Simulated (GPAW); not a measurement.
Planning a run of GPAW 26.7.0 on PbS (Galena). The input:

```python
import json
import numpy as np
from gpaw.mpi import world
from gpaw.response.g0w0 import G0W0

gw = G0W0('full.gpw',
    filename='gw',
    kpts=[0, 15],
    bands=(8, 12),
    ecut=105,
    nbands=127,
    integrate_gamma='WS',
    ppa=True,
    xc='rALDA',
    fxc_mode='GWG')
gw.calculate()
res = {mode: {k: v for k, v in r.items() if k != 'sigma_eskwn'}
       for mode, r in gw.all_results.items()}

if world.rank == 0:
    with open('result.json', 'w') as f:
        json.dump(res, f, default=lambda x: x.tolist())
```

The database entry behind the starting cell differs from later determinations by our own check (about 0.1 % short), so it need not match the best structure at ambient conditions.

```sh
mpirun -n 4 gpaw python run.py
```

The stored states that it reads are on a 6×6×6 mesh. Symmetry: Fm-3m, No. 225, cubic system. The conventional cell has a = 5.931 Å, b = 5.931 Å, c = 5.931 Å, α = 90.00°, β = 90.00°, γ = 90.00°. Nearest to Pb lie 6 S at 2.97 Å. Nearest to S lie 6 Pb at 2.97 Å. Farther neighbours and most contacts between anions are not listed.

Q: How long will it take on 4 MPI ranks of Arm Neoverse V1, shared host, and how much memory?

It took 4 min; on shared hardware allow 2 min to 8.1 min. Peak host memory was 2.2 GiB.

The screening grows as filled bands × empty bands × pairs of k points, times the square of the screening basis for the matrix.

[Paths, hosts, dates, memory and timing lines, banners, echoed tables and standing remarks are left out of the program output.]

[Logs are printed without paths, hosts, clocks, repeated set-up lines and the standing remarks that a program may print on its own settings, such as how far it seeks lower states.]

[Runs of the session that timed out or met a known fault of the program may be left out.]

[Hosts, paths, dates, database ids (printed as entryN), source tags and the programs' standing remarks are cut or masked in the printed files.]
